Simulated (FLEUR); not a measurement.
# How the functional moves the magnetism of GaFe3, part 2 of 2

How far do the magnetic results of GaFe3 hang on the functional?

FLEUR MaX-R8.1; several functionals; all-electron FLAPW, Dirac cores, scalar-relativistic bands.

So far, largest spin moment in the muffin-tin sphere (μB): step 2 (rung 1 (LDA (VWN)), start ferro +++, LDA LAPW, FLEUR) 2.39; step 4 (PBE LAPW) 2.44; step 5 (PBE LAPW, ferrimagnetic, start moments [0.0, 2.8, 2.8, -2.8] μB) 2.20; step 6 (PBEsol LAPW) 2.43; step 7 (PBEsol LAPW, ferrimagnetic, start moments [0.0, 2.8, 2.8, -2.8] …) 2.19.

### Step 10. Set 5 (Wu-Cohen GGA), start ferro +++

inp.xml reads:

```
<?xml version="1.0" encoding="UTF-8" standalone="no"?>
<fleurInput fleurInputVersion="0.39">
   <comment>
      GaFe3
   </comment>
   <calculationSetup>
      <cutoffs Kmax="3.6" Gmax="14.4" GmaxXC="14.4" numbands="0"/>
      <scfLoop itmax="90" minDistance="0.00002" maxIterBroyd="15" imix="Anderson" alpha="0.05" precondParam="0.0" spinf="2.0" sdNocoIR="T"/>
      <coreElectrons ctail="T" frcor="F" kcrel="0" coretail_lmax="0"/>
      <xcFunctional name="wc" relativisticCorrections="F"/>
      <magnetism jspins="2"/>
      <soc l_soc="F" theta="0.0" phi="0.0" spav="F"/>
      <expertModes spex="0" secvar="F"/>
      <geometryOptimization l_f="F" forcealpha="1.0" forcemix="BFGS" epsdisp="0.00001" epsforce="0.00001"/>
      <ldaU l_linMix="F" mixParam="0.05" spinf="1.0"/>
   </calculationSetup>
   <cell>
      <bzIntegration valenceElectrons="61.0" mode="hist" fermiSmearingEnergy="0.00183747">
         <kPointListSelection listName="default-1"/>
         <xi:include xmlns:xi="http://www.w3.org/2001/XInclude" href="kpts.xml"> </xi:include>
      </bzIntegration>
      <xi:include xmlns:xi="http://www.w3.org/2001/XInclude" href="sym.xml"> </xi:include>
      <bulkLattice scale="1.0">
         <bravaisMatrix>
            <row-1>    6.9938763871446001     0.0000000000000000     0.0000000000000000</row-1>
            <row-2>    0.0000000000000000     6.9938763871446001     0.0000000000000000</row-2>
            <row-3>    0.0000000000000000     0.0000000000000000     6.9938763871446001</row-3>
         </bravaisMatrix>
      </bulkLattice>
   </cell>
   <atomSpecies>
      <species name="Gallium (Ga)" element="Ga" atomicNumber="31">
         <mtSphere radius="2.41" gridPoints="797" logIncrement="0.016"/>
         <atomicCutoffs lmax="10" lnonsphr="8"/>
         <electronConfig flipSpins="F">
            <coreConfig>(1s1/2) (2s1/2) (2p1/2) (2p3/2) (3s1/2) (3p1/2) (3p3/2)</coreConfig>
            <valenceConfig>(4s1/2) (3d3/2) (3d5/2) (4p1/2) (4p3/2)</valenceConfig>
            <stateOccupation state="(4p1/2)" spinUp="0.166667" spinDown="0.166667"/>
            <stateOccupation state="(4p3/2)" spinUp="0.333333" spinDown="0.333333"/>
         </electronConfig>
         <energyParameters s="4" p="4" d="3" f="4"/>
      </species>
      <species name="Iron (Fe) 2.800" element="Fe" atomicNumber="26">
         <mtSphere radius="2.41" gridPoints="797" logIncrement="0.015"/>
         <atomicCutoffs lmax="10" lnonsphr="8"/>
         <electronConfig flipSpins="F">
            <coreConfig>(1s1/2) (2s1/2) (2p1/2) (2p3/2)</coreConfig>
            <valenceConfig>(3s1/2) (3p1/2) (3p3/2) (4s1/2) (3d3/2) (3d5/2)</valenceConfig>
            <stateOccupation state="(3d3/2)" spinUp="1.4" spinDown="1.0"/>
            <stateOccupation state="(3d5/2)" spinUp="3.0" spinDown="0.6"/>
         </electronConfig>
         <energyParameters s="4" p="4" d="3" f="4"/>
         <lo type="SCLO" l="0" n="3" eDeriv="0"/>
         <lo type="SCLO" l="1" n="3" eDeriv="0"/>
      </species>
   </atomSpecies>
   <atomGroups>
      <atomGroup species="Gallium (Ga)">
         <relPos label="                   1">.0000000000 .0000000000 .0000000000</relPos>
         <force calculate="T" relaxXYZ="TTT"/>
      </atomGroup>
      <atomGroup species="Iron (Fe) 2.800">
         <relPos label="                   2">.0000000000 1.000/2.000 1.000/2.000</relPos>
         <relPos label="                   3">1.000/2.000 .0000000000 1.000/2.000</relPos>
         <relPos label="                   4">1.000/2.000 1.000/2.000 .0000000000</relPos>
         <force calculate="T" relaxXYZ="TTT"/>
      </atomGroup>
   </atomGroups>
   <output dos="F" band="F" slice="F">
      <bandDOS minEnergy="-.5*Htr" maxEnergy="0.5*Htr" sigma="0.015" storeEVData="T"/>
      <plotting iplot="0" polar="F">
         <plot TwoD="T" vec1="  1.0  0.0  0.0" vec2="  0.0  1.0  0.0" vec3="  0.0  0.0  1.0" zero="  0.0  0.0  0.0" file="plot"/>
      </plotting>
      <moessbauerParams electricFieldGradient="F" isomerShift="F" coreHyperfine="F" valenceHyperfine="F"/>
   </output>
</fleurInput>
```

crystal.txt reads:

```
GaFe3
&input film=F cartesian=F /
3.70100000000  0.00000000000  0.00000000000
0.00000000000  3.70100000000  0.00000000000
0.00000000000  0.00000000000  3.70100000000
1.8897261246
1.0 1.0 1.0

4
31 0.00000000000  0.00000000000  0.00000000000
26 0.00000000000  0.50000000000  0.50000000000 : 2.800
26 0.50000000000  0.00000000000  0.50000000000 : 2.800
26 0.50000000000  0.50000000000  0.00000000000 : 2.800

&kpt div1=8 div2=8 div3=8 gamma=T /
```

Launch:

```console
$ OMP_NUM_THREADS=1 inpgen -f crystal.txt > inpgen.log  # inp.xml is then edited as shown
$ OMP_NUM_THREADS=1 mpirun -n 2 fleur_MPI > fleur.log
```

It took 50 s on 2 MPI ranks of Arm Neoverse V2, shared host; peak memory 0.17 GiB; 100 s of CPU time.

Read from the output:

* free energy: -156762.6746 eV
* program's band gap on this mesh (in a metal only a level spacing): 0.003665 eV
* magnetization: 7.012 μB
* final state: ferromagnetic, with opposed induced moments
* largest moment: 2.420 μB

The largest moment moves by -0.01 μB from set 3, at 1.1 times its CPU time.

### Step 11. Set 5 (Wu-Cohen GGA), start ferri ++-

Changes to inp.xml since step 10:

```diff
@@ -55,2 +55,15 @@
       </species>
+      <species name="Iron (Fe) -2.800" element="Fe" atomicNumber="26">
+         <mtSphere radius="2.41" gridPoints="797" logIncrement="0.015"/>
+         <atomicCutoffs lmax="10" lnonsphr="8"/>
+         <electronConfig flipSpins="F">
+            <coreConfig>(1s1/2) (2s1/2) (2p1/2) (2p3/2)</coreConfig>
+            <valenceConfig>(3s1/2) (3p1/2) (3p3/2) (4s1/2) (3d3/2) (3d5/2)</valenceConfig>
+            <stateOccupation state="(3d3/2)" spinUp="1.0" spinDown="1.4"/>
+            <stateOccupation state="(3d5/2)" spinUp="0.6" spinDown="3.0"/>
+         </electronConfig>
+         <energyParameters s="4" p="4" d="3" f="4"/>
+         <lo type="SCLO" l="0" n="3" eDeriv="0"/>
+         <lo type="SCLO" l="1" n="3" eDeriv="0"/>
+      </species>
    </atomSpecies>
@@ -64,2 +77,5 @@
          <relPos label="                   3">1.000/2.000 .0000000000 1.000/2.000</relPos>
+         <force calculate="T" relaxXYZ="TTT"/>
+      </atomGroup>
+      <atomGroup species="Iron (Fe) -2.800">
          <relPos label="                   4">1.000/2.000 1.000/2.000 .0000000000</relPos>
```

Changes to crystal.txt since step 10:

```diff
@@ -12,3 +12,3 @@
 26 0.50000000000  0.00000000000  0.50000000000 : 2.800
-26 0.50000000000  0.50000000000  0.00000000000 : 2.800
+26 0.50000000000  0.50000000000  0.00000000000 : -2.800
```

The job ended after 2.6 min (2 MPI ranks; peak memory 0.21 GiB; 5.2 min of CPU time).

Numbers from this step:

- free energy: -156761.9335 eV
- program's band gap on this mesh (in a metal only a level spacing): 2.86e-4 eV
- magnetization: 2.121 μB
- final state: ferrimagnetic
- largest moment: 2.157 μB

This start lies +247.0 meV a seeded atom from the first, a change of -7.7 meV since set 3; its largest moment is 2.16 μB.

### Step 12. Set 6 (PW91), start ferro +++

Changes to inp.xml since step 11:

```diff
@@ -9,3 +9,3 @@
       <coreElectrons ctail="T" frcor="F" kcrel="0" coretail_lmax="0"/>
-      <xcFunctional name="wc" relativisticCorrections="F"/>
+      <xcFunctional name="pw91" relativisticCorrections="F"/>
       <magnetism jspins="2"/>
@@ -55,15 +55,2 @@
       </species>
-      <species name="Iron (Fe) -2.800" element="Fe" atomicNumber="26">
-         <mtSphere radius="2.41" gridPoints="797" logIncrement="0.015"/>
-         <atomicCutoffs lmax="10" lnonsphr="8"/>
-         <electronConfig flipSpins="F">
-            <coreConfig>(1s1/2) (2s1/2) (2p1/2) (2p3/2)</coreConfig>
-            <valenceConfig>(3s1/2) (3p1/2) (3p3/2) (4s1/2) (3d3/2) (3d5/2)</valenceConfig>
-            <stateOccupation state="(3d3/2)" spinUp="1.0" spinDown="1.4"/>
-            <stateOccupation state="(3d5/2)" spinUp="0.6" spinDown="3.0"/>
-         </electronConfig>
-         <energyParameters s="4" p="4" d="3" f="4"/>
-         <lo type="SCLO" l="0" n="3" eDeriv="0"/>
-         <lo type="SCLO" l="1" n="3" eDeriv="0"/>
-      </species>
    </atomSpecies>
@@ -77,5 +64,2 @@
          <relPos label="                   3">1.000/2.000 .0000000000 1.000/2.000</relPos>
-         <force calculate="T" relaxXYZ="TTT"/>
-      </atomGroup>
-      <atomGroup species="Iron (Fe) -2.800">
          <relPos label="                   4">1.000/2.000 1.000/2.000 .0000000000</relPos>
```

Changes to crystal.txt since step 11:

```diff
@@ -12,3 +12,3 @@
 26 0.50000000000  0.00000000000  0.50000000000 : 2.800
-26 0.50000000000  0.50000000000  0.00000000000 : -2.800
+26 0.50000000000  0.50000000000  0.00000000000 : 2.800
```

Run time: 55 s. Hardware: 2 MPI ranks; peak memory 0.17 GiB; 1.8 min of CPU time.

Read from the output:

```
free energy                                                       : -156847.0599 eV
program's band gap on this mesh (in a metal only a level spacing) : 0.002793 eV
magnetization                                                     : 7.012 μB
final state                                                       : ferromagnetic, with opposed induced moments
largest moment                                                    : 2.428 μB
```

The largest moment moves by +0.01 μB from set 5, at 1.1 times its CPU time.

### Step 13. Set 6 (PW91), start ferri ++-

Changes to inp.xml since step 12:

```diff
@@ -55,2 +55,15 @@
       </species>
+      <species name="Iron (Fe) -2.800" element="Fe" atomicNumber="26">
+         <mtSphere radius="2.41" gridPoints="797" logIncrement="0.015"/>
+         <atomicCutoffs lmax="10" lnonsphr="8"/>
+         <electronConfig flipSpins="F">
+            <coreConfig>(1s1/2) (2s1/2) (2p1/2) (2p3/2)</coreConfig>
+            <valenceConfig>(3s1/2) (3p1/2) (3p3/2) (4s1/2) (3d3/2) (3d5/2)</valenceConfig>
+            <stateOccupation state="(3d3/2)" spinUp="1.0" spinDown="1.4"/>
+            <stateOccupation state="(3d5/2)" spinUp="0.6" spinDown="3.0"/>
+         </electronConfig>
+         <energyParameters s="4" p="4" d="3" f="4"/>
+         <lo type="SCLO" l="0" n="3" eDeriv="0"/>
+         <lo type="SCLO" l="1" n="3" eDeriv="0"/>
+      </species>
    </atomSpecies>
@@ -64,2 +77,5 @@
          <relPos label="                   3">1.000/2.000 .0000000000 1.000/2.000</relPos>
+         <force calculate="T" relaxXYZ="TTT"/>
+      </atomGroup>
+      <atomGroup species="Iron (Fe) -2.800">
          <relPos label="                   4">1.000/2.000 1.000/2.000 .0000000000</relPos>
```

Changes to crystal.txt since step 12:

```diff
@@ -12,3 +12,3 @@
 26 0.50000000000  0.00000000000  0.50000000000 : 2.800
-26 0.50000000000  0.50000000000  0.00000000000 : 2.800
+26 0.50000000000  0.50000000000  0.00000000000 : -2.800
```

Run time: 2.5 min. Hardware: 2 MPI ranks; peak memory 0.21 GiB.

This step gave:

| Property | Result |
| --- | --- |
| free energy | -156846.3051 eV |
| program's band gap on this mesh (in a metal only a level spacing) | 5.58e-4 eV |
| magnetization | 2.148 μB |
| final state | ferrimagnetic |
| largest moment | 2.179 μB |

This start lies +251.6 meV a seeded atom from the first, a change of +4.6 meV since set 5; its largest moment is 2.18 μB.

### Step 14. Side by side

List, by row:

```tsv
set	functional	state from the first start	state from the second start	second less first (meV a seeded atom)	moment, first (μB)	moment, second (μB)	CPU time (s), all starts
1	LDA (VWN)	ferromagnetic	ferrimagnetic	238.1	2.386	2.069	380.1
2	PBE	ferromagnetic	ferrimagnetic	257	2.438	2.203	408.5
3	PBEsol	ferromagnetic	ferrimagnetic	254.7	2.428	2.189	394.2
5	Wu-Cohen GGA	ferromagnetic	ferrimagnetic	247	2.42	2.157	410.6
6	PW91	ferromagnetic	ferrimagnetic	251.6	2.428	2.179	411.7
```

### Step 15. Summary of results

```json
{
 "range of the moment in the table, first start": "2.39 to 2.44 μB",
 "range of CPU time": "6.3 min to 6.9 min",
 "range of the energy difference": "238 to 257 meV a seeded atom"
}
```

For the first start the functionals give moments from 2.39 to 2.44 μB and energy differences from 238 to 257 meV a seeded atom, so the choice is one of physics, not of convergence; all use the same cell, so differences in their own lattice constants don't enter. The first start ends lower on every set. Set 4 gave no pair of finished runs and is missing from the table. Differences are of free energies, so a wide smearing enters them.

[Logs and program files are shortened in this print: banners, set-up blocks, solver, clock and traceback lines can be left out without a mark of their own.]

[Logs are printed without paths, hosts, clocks, repeated set-up lines and the standing remarks that a program may print on its own settings, such as how far it seeks lower states.]

[Hosts, paths, dates, database ids (printed as entryN), source tags and the programs' standing remarks are cut or masked in the printed files.]

[Where a cell is said to come from a database of computed structures, the database is the Materials Project.]
